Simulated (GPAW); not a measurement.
# Quasiparticle gap of Sr2GaSbO6 (I4/m) in GPAW, part 2 of 2

Wanted: ground state, empty states, screening and self-energy for Sr2GaSbO6 (I4/m).

GPAW 26.7.0; LDA and many-body steps on it, plane waves. Known limits of the many-body steps: not at the basis limit; no spin-orbit coupling.

So far. Step 2 (Ground state): The gap is indirect, with the least direct gap 0.003 eV higher. Step 3 (Bands along the symmetry lines): The gap is 1.173 eV, as in the run before at this level.

### 4. Empty states on the mesh, 4×4×4 mesh, 160 bands

Level of this step: DFT, LDA, plane waves, PAW (GPAW).

The sums over transitions need many empty states on a uniform mesh; this step solves for them.

Contents of run.py:

```python
import json
import numpy as np
from gpaw.mpi import world
from gpaw import GPAW

calc = GPAW('gs.gpw').fixed_density(kpts={'size': (4, 4, 4), 'gamma': True},
    nbands=186,
    convergence={'bands': 160},
    txt='nscf.txt')
calc.write('full.gpw', mode='all')
res = {}
kpts = calc.get_ibz_k_points()
res['kpts'] = kpts
res['eigenvalues'] = [calc.get_eigenvalues(kpt=k) for k in range(len(kpts))]
res['n_electrons'] = calc.get_number_of_electrons()

if world.rank == 0:
    with open('result.json', 'w') as f:
        json.dump(res, f, default=lambda x: x.tolist())
```

The run is started by

```bash
$ mpirun -n 8 gpaw python run.py
```

Numbers of over 12 decimals in the logs are rounded to 6 here.

What it wrote:

```text
Diagonalizing LCAO Hamiltonian
Converting LCAO to pw mode
convergence criteria:
- Maximum integral of absolute [eigenst]ate change: 4e-08 eV^2 / valence electron
maximum number of iterations: 100

SCF iterations
|iter     |     time |      energy | eigst |  dens |
|iter:   1|  |             | +3.91 |       |
|iter:   2|  |             | +2.59 |       |
|iter:   3|  |             | +1.49 |       |
[...]
|iter:  12|  |             | -6.75 |       |
|iter:  13|  |             | -7.12 |       |
|iter:  14|  |             | -7.72c|       |
SCF steps: 14
  __  _  _
 | _ |_)|_||  |
 |__||  | ||/\| - 26.7.0

Input parameters:
  mode=PW(ecut=600.0),
  convergence={'bands': 160},
  gpts=array([32, 32, 32]),
  kpts=MonkhorstPack(size=(4, 4, 4), gamma=True),
  maxiter=100,
  nbands=186,
  occupations=Occupations(name='fermi-dirac', width=0.001, fixmagmom=False),
  parallel={},
  xc=XC(name='LDA')
# Writing to full.gpw (mode='all')
  [... matrices ...]
```

It took 1.9 min on 8 MPI ranks of Arm Neoverse V1, shared host; peak memory 2.3 GiB.

Numbers from this step:

* gap: 1.175 eV
* k of the valence top: 0, 0, 0.25
* k of the conduction bottom: 0, 0, 0
* least direct gap: 1.176 eV
* k points computed: 36
* lowest point of the top converged band, above the valence top: 48.56 eV

On this mesh the gap is 1.175 eV.

### 5. Screening and self-energy, 4×4×4 mesh, 150 bands, screening to 65 eV

Now the one-shot GW correction: screening in the RPA, then the self-energy of the levels asked for.

This step: G0W0 on LDA, plane waves, PAW.

Contents of run.py:

```python
import json
import numpy as np
from gpaw.mpi import world
from gpaw.response.g0w0 import G0W0

gw = G0W0('full.gpw',
    filename='gw',
    kpts=[0, 1],
    bands=(35, 39),
    ecut=65,
    nbands=150,
    integrate_gamma='WS',
    ppa=True)
gw.calculate()
res = {mode: {k: v for k, v in r.items() if k != 'sigma_eskwn'}
       for mode, r in gw.all_results.items()}

if world.rank == 0:
    with open('result.json', 'w') as f:
        json.dump(res, f, default=lambda x: x.tolist())
```

The run is started by

```bash
$ mpirun -n 8 gpaw python run.py
```

What it wrote:

```text
Using integrator: PointIntegrator
FrequencyGridDescriptor(from 0.000+0.000j to 0.000+27.211j eV, 2 points)
Nonperiodic BCs:  [False False False]
Using integrator: PointIntegrator
FrequencyGridDescriptor(from 0.000+0.000j to 0.000+27.211j eV, 2 points)
Nonperiodic BCs:  [False False False]
  ___  _ _ _
 |   || | | |
 | | || | | |
 |__ ||_____|
 |___|

BZ k-points: Symmetries present (total): 2

  [... matrices ...]
64 k-points: 4 x 4 x 4 Monkhorst-Pack grid + [1/8,1/8,1/8]
36 k-points in the irreducible part of the Brillouin zone
       k-points in crystal coordinates                weights
   0:     0.00000000    0.00000000    0.00000000          1/64
   1:     0.00000000    0.00000000    0.25000000          2/64
   2:     0.00000000    0.00000000    0.50000000          1/64
   3:     0.00000000    0.25000000   -0.25000000          2/64
   4:     0.00000000    0.25000000    0.00000000          2/64
   5:     0.00000000    0.25000000    0.25000000          2/64
   6:     0.00000000    0.25000000    0.50000000          2/64
   7:     0.00000000    0.50000000    0.00000000          1/64
   8:     0.00000000    0.50000000    0.25000000          2/64
   9:     0.00000000    0.50000000    0.50000000          1/64
          ...
  35:     0.50000000    0.50000000    0.50000000          1/64

Distributing spins, k-points and bands (1 x 2 x 4) over 8 processes
Number of blocks: 1

Quasi particle states:
k-points (IBZ indices): [0, 1]
Band range: (35, 39)
  [... matrices ...]
Computational parameters:
Plane wave cut-off: 65 eV
Number of bands: 150
Coulomb cutoff: None
Broadening: 0.1 eV

fxc modes: GW
Kernel: RPA
Using Godby-Needs plasmon-pole approximation:
  Fitting energy: i*E0, E0 = 1.000 Hartree
Summing all q:

Calculating screened Coulomb potential
No Coulomb truncation
FrequencyGridDescriptor(from 0.000+0.000j to 0.000+27.211j eV, 2 points)
Removing empty qpoint cache files...

Calculating chi0 body with:
    Ground state adapter containing:
    Number of spins: 1
    Number of kpoints: 64
    Number of irreducible kpoints: 36
    Number of completely occupied states: 37
    Number of partially occupied states: 37
    Occupied states memory: 18.5 M / cpu

    Linear response parametrization:
    q_c: [0.0, 0.0, 0.0]
    Number of frequency points: 2
    Planewave cutoff: 65.0
    Number of bands: 150
    Number of planewaves: 169
    Broadening (eta): 1e-06
    comm.size: 8
    kncomm.size: 8
    blockcomm.size: 1

    Memory estimate of potentially large arrays:
        chi0_wGG: 0.871613 M / cpu
Integrating chi0 body.

Symmetries of q_c:
    Direct symmetries (Uq -> q): 2
    Indirect symmetries (TUq -> q): 0
In total 2 allowed symmetries.

  [... matrices ...]
36 groups of equivalent kpoints. 43.75% reduction.

Integral kind: response function
Integrating chi0 head and wings.

Symmetries of q_c:
    Direct symmetries (Uq -> q): 2
    Indirect symmetries (TUq -> q): 0
In total 2 allowed symmetries.

  [... matrices ...]
36 groups of equivalent kpoints. 43.75% reduction.

Integral kind: response function wings

Calculating chi0 body with:
    Ground state adapter containing:
    Number of spins: 1
    Number of kpoints: 64
    Number of irreducible kpoints: 36
    Number of completely occupied states: 37
    Number of partially occupied states: 37
    Occupied states memory: 18.5 M / cpu

    Linear response parametrization:
[... the further q-points ...]

Results:
f:      Occupation numbers
eps:     KS-eigenvalues [eV]
vxc:     KS vxc [eV]
exx:     Exact exchange [eV]
sigma:   Self-energies [eV]
dsigma:  Self-energy derivatives
Z:       Renormalization factors
qp:      QP-energies [eV]

k-point 0 (0): (0.000, 0.000, 0.000)                GW
band       f     eps     vxc     exx   sigma  dsigma       Z      qp
                                                                   GW
  35   1.000   5.724 -20.887 -26.233   5.067  -0.276   0.784   5.507
  36   1.000   5.724 -20.887 -26.233   5.068  -0.276   0.784   5.507
  37   0.000   6.900 -20.056 -17.013  -1.214  -0.217   0.822   8.404
  38   0.000  11.160 -12.118  -6.476  -3.679  -0.167   0.857  12.842

k-point 1 (1): (0.000, 0.000, 0.250)                GW
band       f     eps     vxc     exx   sigma  dsigma       Z      qp
                                                                   GW
  35   1.000   5.138 -20.315 -25.610   4.978  -0.281   0.781   4.891
  36   1.000   5.725 -20.890 -26.244   5.074  -0.276   0.784   5.506
  37   0.000   8.281 -20.495 -16.055  -2.128  -0.215   0.823  10.184
  38   0.000  11.968 -13.656  -7.889  -3.656  -0.178   0.849  13.761
```

Run time: 6.8 min. Hardware: 8 MPI ranks; peak memory 4.9 GiB; 55 min of CPU time.

Numbers from this step:

```
G0W0 gap on the points computed              : 2.897 eV
least direct G0W0 gap on the computed points : 2.897 eV
Z at the valence top                         : 0.7837
Z at the conduction bottom                   : 0.8218
starting gap on the mesh                     : 1.175 eV
k of the valence top                         : 0, 0, 0
k of the conduction bottom                   : 0, 0, 0
```

The gap on the mesh goes from 1.17 eV to 2.90 eV, a correction of +1.72 eV.

Limits: finite bands, cutoff and mesh; no spin-orbit coupling. v1 is the top filled band, c1 the lowest empty one. The levels before and after the correction (eV, zero at the valence-band top of each column):

|  | conduction bottom | valence top |
| --- | --- | --- |
| Kohn-Sham | 1.17 | 0.00 |
| G0W0 | 2.90 | 0.00 |

|  | level | energy (eV) |
| --- | --- | --- |
| Kohn-Sham | Γ v2-v1 | -0.001 |
| Kohn-Sham | Γ c1 | 1.175 |
| Kohn-Sham | Γ c2 | 5.435 |
| G0W0 | Γ v2-v1 | 0.000 |
| G0W0 | Γ c1 | 2.897 |
| G0W0 | Γ c2 | 7.336 |

### 6. Where the time went

Times are wall times on 8 MPI ranks of Arm Neoverse V1, shared host, good to a factor of about two.

| step | time | share | memory (GiB) |
| --- | --- | --- | --- |
| ground state | 3.4 min | 23 % | 2.2 |
| bands along the symmetry lines | 2.7 min | 18 % | 2.3 |
| empty states on the mesh | 1.9 min | 13 % | 2.3 |
| screening and self-energy | 6.8 min | 46 % | 4.9 |

### 7. What came out

```
LDA gap              : 1.17 eV, indirect (only 3 meV under the direct gap)
G0W0 gap on the mesh : 2.90 eV
GW settings          : 4×4×4 mesh, 150 bands, screening to 65 eV, Godby-Needs plasmon pole
known limits         : not at the basis limit; no spin-orbit coupling
```

What this shows: G0W0 moves the gap on the mesh from 1.17 eV to 2.90 eV (+1.72 eV), with Z of 0.78 and 0.82 at the edges. Only 2 of the mesh's irreducible points were corrected, so a valley elsewhere could overtake. The dearest step here is «screening and self-energy». Bands and cutoff are finite, so the gap is not at the basis limit. The miss can reach some tenths of an eV and take either sign; the mesh is an error of its own. These stock PAW sets were not made for GW; the filled d or f shell of Ga lies in the frozen core, which bears on start and correction. In the G0W0 run levels were corrected at 2 k points alone, so a gap called «on the mesh» is the least over those, and an edge elsewhere would be missed. The many-body steps are scalar-relativistic: spin-orbit coupling is not in them.

[Paths, hosts, dates, memory and timing lines, banners, echoed tables and standing remarks are left out of the program output.]

[Logs are printed without paths, hosts, clocks, repeated set-up lines and the standing remarks that a program may print on its own settings, such as how far it seeks lower states.]

[Runs of the session that timed out or met a known fault of the program may be left out.]

[Hosts, paths, dates, database ids (printed as entryN), source tags and the programs' standing remarks are cut or masked in the printed files.]
